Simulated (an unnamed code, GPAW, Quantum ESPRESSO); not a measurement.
# Simulated XPS, UPS and emission spectra of TiS2, part 6 of 9

What would valence photoemission of TiS2 look like, and what sets its shape?

unnamed code, Quantum ESPRESSO 7.5 and GPAW 26.7.0; DFT, PBEsol, plane-wave PAW, default files, scalar-relativistic (the session's first sound run).

So far. Step 2 (The base run): At this lattice the functional leaves a pressure of -3.0 GPa, which narrows the bands against the functional's own equilibrium. At the Fermi level the DOS is 0.27 states/eV a cell, a small value. Step 5 (The same cell in Quantum ESPRESSO): The run ends at a pressure of -3.04 GPa, with forces up to 0.27 eV/Å.

## 8. Quantum ESPRESSO: bands

Level of this step: DFT, PBEsol, plane waves, ultrasoft GBRV pseudopotentials, scalar-relativistic (Quantum ESPRESSO).

The bands are solved at chosen points on the fixed potential.

Input file bands.in:

```
&control
  calculation = 'bands'
  prefix = 'pes'
  outdir = './tmp'
  pseudo_dir = './pp'
  verbosity = 'high'
/
&system
  ibrav = 0
  nat = 9
  ntyp = 2
  ecutwfc = 40.0
  ecutrho = 200.0
  occupations = 'smearing'
  nbnd = 58
  smearing = 'fd'
  degauss = 0.00367
/
&electrons
  conv_thr = 5.4e-08
  mixing_beta = 0.5
  electron_maxstep = 120
  diago_full_acc = .true.
/
ATOMIC_SPECIES
Ti 47.8670 ti_pbesol_v1.4.uspp.F.UPF
S 32.0600 s_pbesol_v1.4.uspp.F.UPF
CELL_PARAMETERS angstrom
 3.420530109 0.000000000 0.000000000
 -1.710265054 2.962265969 0.000000000
 0.000000000 0.000000000 20.182872000
ATOMIC_POSITIONS crystal
Ti 0.000000000 0.000000000 0.145561000
Ti 0.000000000 0.000000000 0.854439000
Ti 0.000000000 0.000000000 0.500000000
S 0.666666667 0.333333333 0.429805000
S 0.666666667 0.333333333 0.075568000
S 0.666666667 0.333333333 0.784249000
S 0.333333333 0.666666667 0.215751000
S 0.333333333 0.666666667 0.924432000
S 0.333333333 0.666666667 0.570195000
K_POINTS crystal
93
 0.00000000 0.00000000 0.00000000 1
 0.05000000 0.00000000 0.00000000 1
 0.10000000 0.00000000 0.00000000 1
 0.15000000 0.00000000 0.00000000 1
 0.20000000 0.00000000 0.00000000 1
 0.25000000 0.00000000 0.00000000 1
 ! [... 85 more points ...]
 0.33333300 0.33333300 0.05000000 1
 0.33333300 0.33333300 0.00000000 1
```

On the command line:

```sh
OMP_NUM_THREADS=1 mpirun -n 4 pw.x -nk 4 -in bands.in > bands.out
```

The log of the run:

```text
[banner, memory and clock lines left out]
Program PWSCF v.7.5 starts

          URL

     Atomic positions and unit cell read from directory:
     ./tmp/pes.save/

     Message from routine setup:
     using ibrav=0 with symmetry is DISCOURAGED, use correct ibrav instead

     G-vector sticks info

     bravais-lattice index     =            0
     lattice parameter (alat)  =       6.4639  a.u.
     unit-cell volume          =    1380.0570 (a.u.)^3
     number of atoms/cell      =            9
     number of atomic types    =            2
     number of electrons       =        72.00
     number of Kohn-Sham states=           58
     kinetic-energy cutoff     =      40.0000  Ry
     charge density cutoff     =     200.0000  Ry
     Exchange-correlation= SLA  PW   PSX  PSC
                           (   1   4  10   8   0   0   0)

     celldm(1)=   6.463865  celldm(2)=   0.000000  celldm(3)=   0.000000
     celldm(4)=   0.000000  celldm(5)=   0.000000  celldm(6)=   0.000000

     crystal axes: (cart. coord. in units of alat)
               a(1) = (   1.000000   0.000000   0.000000 )
               a(2) = (  -0.500000   0.866025   0.000000 )
               a(3) = (   0.000000   0.000000   5.900510 )

     reciprocal axes: (cart. coord. in units 2 pi/alat)
               b(1) = (  1.000000  0.577350 -0.000000 )
               b(2) = (  0.000000  1.154701  0.000000 )
               b(3) = (  0.000000 -0.000000  0.169477 )

     PseudoPot. # 1 for Ti read from file:
     ./pp/ti_pbesol_v1.4.uspp.F.UPF
     Pseudo is Ultrasoft + core correction, Zval = 12.0
     Generated by new atomic code, or converted to UPF format
     Using radial grid of  851 points,  6 beta functions with:
                l(1) =   0
                l(2) =   0
                l(3) =   1
                l(4) =   1
                l(5) =   2
                l(6) =   2
     Q(r) pseudized with  6 coefficients,  rinner =    1.000   1.000   1.000
                                                       1.000   1.000

     PseudoPot. # 2 for S  read from file:
     ./pp/s_pbesol_v1.4.uspp.F.UPF
     Pseudo is Ultrasoft + core correction, Zval =  6.0
     Generated by new atomic code, or converted to UPF format
     Using radial grid of  907 points,  6 beta functions with:
                l(1) =   0
                l(2) =   0
                l(3) =   1
                l(4) =   1
                l(5) =   2
                l(6) =   2
     Q(r) pseudized with  8 coefficients,  rinner =    1.300   1.300   1.300
                                                       1.300   1.300

     atomic species   valence    mass     pseudopotential
     Ti               12.00    47.86700     Ti( 1.00)
     S                 6.00    32.06000     S ( 1.00)

     12 Sym. Ops., with inversion, found

                                    s                        frac. trans.

      isym =  1     identity

 cryst.   s( 1) = (     1          0          0      )
                  (     0          1          0      )
                  (     0          0          1      )

 cart.    s( 1) = (  1.0000000  0.0000000  0.0000000 )
                  (  0.0000000  1.0000000  0.0000000 )
                  (  0.0000000  0.0000000  1.0000000 )

      isym =  2     180 deg rotation - cart. axis [1,0,0]

 cryst.   s( 2) = (     1          0          0      )
                  (    -1         -1          0      )
                  (     0          0         -1      )

 cart.    s( 2) = (  1.0000000 -0.0000000  0.0000000 )
                  (  0.0000000 -1.0000000  0.0000000 )
                  (  0.0000000  0.0000000 -1.0000000 )

      isym =  3     120 deg rotation - cryst. axis [0,0,1]

 cryst.   s( 3) = (     0          1          0      )
                  (    -1         -1          0      )
                  (     0          0          1      )

 cart.    s( 3) = ( -0.5000000 -0.8660254  0.0000000 )
                  (  0.8660254 -0.5000000  0.0000000 )
                  (  0.0000000  0.0000000  1.0000000 )

      isym =  4     120 deg rotation - cryst. axis [0,0,-1]

 cryst.   s( 4) = (    -1         -1          0      )
                  (     1          0          0      )
                  (     0          0          1      )

 cart.    s( 4) = ( -0.5000000  0.8660254  0.0000000 )
                  ( -0.8660254 -0.5000000  0.0000000 )
                  (  0.0000000  0.0000000  1.0000000 )

      isym =  5     180 deg rotation - cryst. axis [0,1,0]

 cryst.   s( 5) = (    -1         -1          0      )
[...]
cart.    s( 5) = ( -0.5000000 -0.8660254  0.0000000 )
[...]
isym =  6     180 deg rotation - cryst. axis [1,1,0]

 cryst.   s( 6) = (     0          1          0      )
[...]
cart.    s( 6) = ( -0.5000000  0.8660254  0.0000000 )
[...]
isym =  7     inversion

 cryst.   s( 7) = (    -1          0          0      )
[...]
cart.    s( 7) = ( -1.0000000 -0.0000000  0.0000000 )
[...]
isym =  8     inv. 180 deg rotation - cart. axis [1,0,0]

 cryst.   s( 8) = (    -1          0          0      )
[...]
cart.    s( 8) = ( -1.0000000  0.0000000  0.0000000 )
[...]
isym =  9     inv. 120 deg rotation - cryst. axis [0,0,1]

 cryst.   s( 9) = (     0         -1          0      )
[...]
cart.    s( 9) = (  0.5000000  0.8660254  0.0000000 )
[...]
isym = 10     inv. 120 deg rotation - cryst. axis [0,0,-1]

 cryst.   s(10) = (     1          1          0      )
[...]
cart.    s(10) = (  0.5000000 -0.8660254  0.0000000 )
[...]
isym = 11     inv. 180 deg rotation - cryst. axis [0,1,0]

 cryst.   s(11) = (     1          1          0      )
                  (     0         -1          0      )
                  (     0          0          1      )

 cart.    s(11) = (  0.5000000  0.8660254  0.0000000 )
                  (  0.8660254 -0.5000000  0.0000000 )
                  (  0.0000000  0.0000000  1.0000000 )

      isym = 12     inv. 180 deg rotation - cryst. axis [1,1,0]

 cryst.   s(12) = (     0         -1          0      )
                  (    -1          0          0      )
                  (     0          0          1      )

 cart.    s(12) = (  0.5000000 -0.8660254  0.0000000 )
                  ( -0.8660254 -0.5000000  0.0000000 )
                  (  0.0000000  0.0000000  1.0000000 )

   Cartesian axes

     site n.     atom                  positions (alat units)
         1        Ti     tau(   1) = (   0.0000000   0.0000000   0.8588841  )
[...]
k(   12) = (   0.4833333   0.3175426   0.0000000), wk =   0.0215054
        k(   13) = (   0.4666666   0.3464100   0.0000000), wk =   0.0215054
        k(   14) = (   0.4499999   0.3752775   0.0000000), wk =   0.0215054
        k(   15) = (   0.4333332   0.4041450   0.0000000), wk =   0.0215054
        k(   16) = (   0.4166665   0.4330124   0.0000000), wk =   0.0215054
[...]
cryst. coord.
[...]
k(   86) = (   0.3333330   0.3333330   0.3500000), wk =   0.0215054
        k(   87) = (   0.3333330   0.3333330   0.3000000), wk =   0.0215054
        k(   88) = (   0.3333330   0.3333330   0.2500000), wk =   0.0215054
        k(   89) = (   0.3333330   0.3333330   0.2000000), wk =   0.0215054
        k(   90) = (   0.3333330   0.3333330   0.1500000), wk =   0.0215054
        k(   91) = (   0.3333330   0.3333330   0.1000000), wk =   0.0215054
        k(   92) = (   0.3333330   0.3333330   0.0500000), wk =   0.0215054
        k(   93) = (   0.3333330   0.3333330   0.0000000), wk =   0.0215054

     Dense  grid:    66165 G-vectors     FFT dimensions: (  30,  30, 180)

     Smooth grid:    46995 G-vectors     FFT dimensions: (  27,  27, 160)

     Check: negative core charge=   -0.000003

     The potential is recalculated from file :
     ./tmp/pes.save/charge-density

     negative rho (up, down):  4.120E-03 0.000E+00
     Starting wfcs are   54 randomized atomic wfcs +    4 random wfcs

     Band Structure Calculation
     Davidson diagonalization with overlap

     Computing kpt #:     1  of    24 on this pool

     Computing kpt #:     2  of    24 on this pool

     Computing kpt #:     3  of    24 on this pool

     Computing kpt #:     4  of    24 on this pool

     Computing kpt #:     5  of    24 on this pool

     Computing kpt #:     6  of    24 on this pool

     Computing kpt #:     7  of    24 on this pool

     Computing kpt #:     8  of    24 on this pool

     Computing kpt #:     9  of    24 on this pool

     Computing kpt #:    10  of    24 on this pool

     Computing kpt #:    11  of    24 on this pool

     Computing kpt #:    12  of    24 on this pool

     Computing kpt #:    13  of    24 on this pool

     Computing kpt #:    14  of    24 on this pool

     Computing kpt #:    15  of    24 on this pool

     Computing kpt #:    16  of    24 on this pool
     c_bands:  1 eigenvalues not converged

     Computing kpt #:    17  of    24 on this pool

     Computing kpt #:    18  of    24 on this pool

     Computing kpt #:    19  of    24 on this pool

     Computing kpt #:    20  of    24 on this pool

     Computing kpt #:    21  of    24 on this pool

     Computing kpt #:    22  of    24 on this pool

     Computing kpt #:    23  of    24 on this pool

     Computing kpt #:    24  of    24 on this pool

     ethr =  7.50E-11,  avg # of iterations = 66.0

     End of band structure calculation

          k = 0.0000 0.0000 0.0000 (  5957 PWs)   bands (ev):

   -51.8558 -51.8374 -51.8374 -28.1930 -28.1742 -28.1742 -28.1395 -28.1395
   -28.1233 -28.1233 -28.1233 -28.1233  -8.0039  -7.9142  -7.8675  -6.7815
    -6.6753  -6.5795   0.6471   1.0183   1.2747   2.8073   2.8073   2.8217
     2.8217   2.8228   2.8228   3.7814   4.1547   4.8360   5.5715   5.5715
     5.6096   5.6096   5.6292   5.6292   6.0135   6.0135   6.0202   6.0202
     6.0263   6.0263   6.5379   6.7364   6.9034   9.1845   9.1845   9.2311
     9.2311   9.2891   9.2891  11.2691  11.5716  11.7351  11.8499  12.1439
    12.7124  13.8902

          k = 0.0500 0.0289 0.0000 (  5963 PWs)   bands (ev):

   -51.8555 -51.8371 -51.8371 -28.1924 -28.1736 -28.1736 -28.1427 -28.1403
   -28.1265 -28.1265 -28.1240 -28.1240  -7.9745  -7.8850  -7.8384  -6.7710
    -6.6661  -6.5714   0.6809   1.0512   1.3045   2.6890   2.7193   2.7338
     2.8176   2.8332   2.8341   3.9047   4.2425   4.8837   5.2480   5.2832
     5.3062   5.3762   5.4099   5.4316   6.1373   6.1402   6.1500   6.2067
     6.2081   6.2218   6.5987   6.8001   6.9711   9.0668   9.1063   9.1555
     9.1642   9.2039   9.2653  11.3610  11.6983  11.9162  12.0247  12.2778
    12.8395  13.9751

          k = 0.1000 0.0577 0.0000 (  5939 PWs)   bands (ev):

   -51.8547 -51.8362 -51.8362 -28.1906 -28.1718 -28.1718 -28.1519 -28.1423
   -28.1357 -28.1357 -28.1261 -28.1261  -7.8879  -7.7989  -7.7529  -6.7402
[...]
13.1795  14.1719

          k = 0.1500 0.0866 0.0000 (  5929 PWs)   bands (ev):

[...]
13.5543  14.2272

          k = 0.2000 0.1155 0.0000 (  5925 PWs)   bands (ev):

[...]
13.6972  14.1416

          k = 0.2500 0.1443 0.0000 (  5915 PWs)   bands (ev):

[...]
13.6540  13.8374

          k = 0.3000 0.1732 0.0000 (  5911 PWs)   bands (ev):

[...]
13.4695  13.4931

          k = 0.3500 0.2021 0.0000 (  5891 PWs)   bands (ev):

[...]
13.2072  13.3761

          k = 0.4000 0.2309 0.0000 (  5884 PWs)   bands (ev):

[...]
12.7996  13.4147

          k = 0.4500 0.2598 0.0000 (  5872 PWs)   bands (ev):

[...]
12.5080  13.2977

          k = 0.5000 0.2887 0.0000 (  5862 PWs)   bands (ev):

[...]
12.3946  13.2363

          k = 0.4833 0.3175 0.0000 (  5862 PWs)   bands (ev):

[...]
12.4260  13.2806

          k = 0.4667 0.3464 0.0000 (  5864 PWs)   bands (ev):

[...]
12.5127  13.4121

          k = 0.4500 0.3753 0.0000 (  5866 PWs)   bands (ev):

[...]
12.7404  13.6214

          k = 0.4333 0.4041 0.0000 (  5874 PWs)   bands (ev):

[...]
k = 0.4167 0.4330 0.0000 (  5870 PWs)   bands (ev):

[...]
13.5226  13.7655

          k = 0.1500 0.0866 0.0847 (  5940 PWs)   bands (ev):

[...]
13.6170  14.2025

          k = 0.2000 0.1155 0.0847 (  5930 PWs)   bands (ev):

[...]
13.6663  14.2275

          k = 0.2500 0.1443 0.0847 (  5928 PWs)   bands (ev):

[...]
13.7019  13.7852

          k = 0.3000 0.1732 0.0847 (  5916 PWs)   bands (ev):

[...]
13.3857  13.4683

          k = 0.3500 0.2021 0.0847 (  5890 PWs)   bands (ev):

[...]
13.2573  13.4434

          k = 0.4000 0.2309 0.0847 (  5882 PWs)   bands (ev):

[...]
12.8541  13.3697

          k = 0.4500 0.2598 0.0847 (  5850 PWs)   bands (ev):

[...]
7.0618   7.0670   7.4161   7.4216   7.4541   9.1147   9.1972   9.2876
     9.3622   9.5357   9.6558  11.4130  11.6439  11.8496  12.1009  12.3533
    12.5735  13.2048

          k = 0.5000 0.2887 0.0847 (  5828 PWs)   bands (ev):

   -51.8440 -51.8255 -51.8255 -28.2672 -28.2515 -28.2515 -28.1687 -28.1676
   -28.1526 -28.1526 -28.1487 -28.1487  -6.4948  -6.4442  -6.4337  -6.2720
    -6.2447  -6.2276   0.3219   0.3604   0.3693   1.3719   1.5424   1.6549
     2.7433   2.7550   2.7724   2.8410   2.8800   2.9041   3.4273   3.6708
     3.9629   4.1245   4.1893   4.2345   5.5884   5.6555   5.7242   7.0483
     7.0588   7.0603   7.4208   7.4280   7.4402   9.1266   9.2106   9.3018
[... further rows ...]
```

Electronic bands along the path, in eV, zero at the Fermi level; # counts the bands kept:

```csv
point,#21,#22,#23,#24,#25,#26,#27,#28
Γ,0.04,0.04,0.06,0.06,0.44,0.44,0.45,0.45
halfway,-1.19,-1.16,-0.99,-0.79,0.35,0.39,0.44,1.46
M,-1.62,-1.45,-1.38,-1.34,0.03,0.07,0.16,1.48
halfway,-2.25,-2.11,-1.97,-1.83,0.68,0.73,0.81,1.55
K,-2.35,-2.35,-2.27,-2.27,1.10,1.10,1.11,1.55
halfway,-1.98,-1.13,-1.04,-0.93,0.74,0.79,0.82,1.25
Γ,0.04,0.04,0.06,0.06,0.44,0.44,0.45,0.45
halfway,0.04,0.04,0.06,0.06,0.44,0.44,0.45,0.45
A,0.04,0.04,0.06,0.06,0.44,0.44,0.45,0.45
halfway,-1.19,-1.16,-1.00,-0.78,0.35,0.39,0.44,1.46
L,-1.61,-1.45,-1.38,-1.33,0.02,0.09,0.15,1.48
halfway,-2.25,-2.10,-1.99,-1.82,0.67,0.74,0.81,1.55
H,-2.36,-2.36,-2.27,-2.27,1.10,1.10,1.11,1.55
halfway,-1.98,-1.15,-1.01,-0.94,0.75,0.77,0.83,1.24
A,0.04,0.04,0.06,0.06,0.44,0.44,0.45,0.45
jump to L,-1.61,-1.45,-1.38,-1.33,0.02,0.09,0.15,1.48
halfway,-1.61,-1.45,-1.38,-1.34,0.02,0.08,0.16,1.48
M,-1.62,-1.45,-1.38,-1.34,0.03,0.07,0.16,1.48
jump to H,-2.36,-2.36,-2.27,-2.27,1.10,1.10,1.11,1.55
halfway,-2.35,-2.35,-2.27,-2.27,1.10,1.10,1.11,1.55
K,-2.35,-2.35,-2.27,-2.27,1.10,1.10,1.11,1.55
```

Of the bands kept, 6 cross the Fermi level on this path.

(Continued in part 7 of 9.)

[Logs are printed without paths, hosts, clocks, repeated set-up lines and the standing remarks that a program may print on its own settings, such as how far it seeks lower states.]

[Hosts, paths, dates, database ids (printed as entryN), source tags and the programs' standing remarks are cut or masked in the printed files.]

[Maps of the electrostatic potential energy from the unnamed code leave out the sawtooth potential of an applied field or a dipole correction, so their vacuum need not be flat; work functions include it.]

[Peak lists hold at most the 14 tallest peaks of each spectrum; further lines can be left out.]
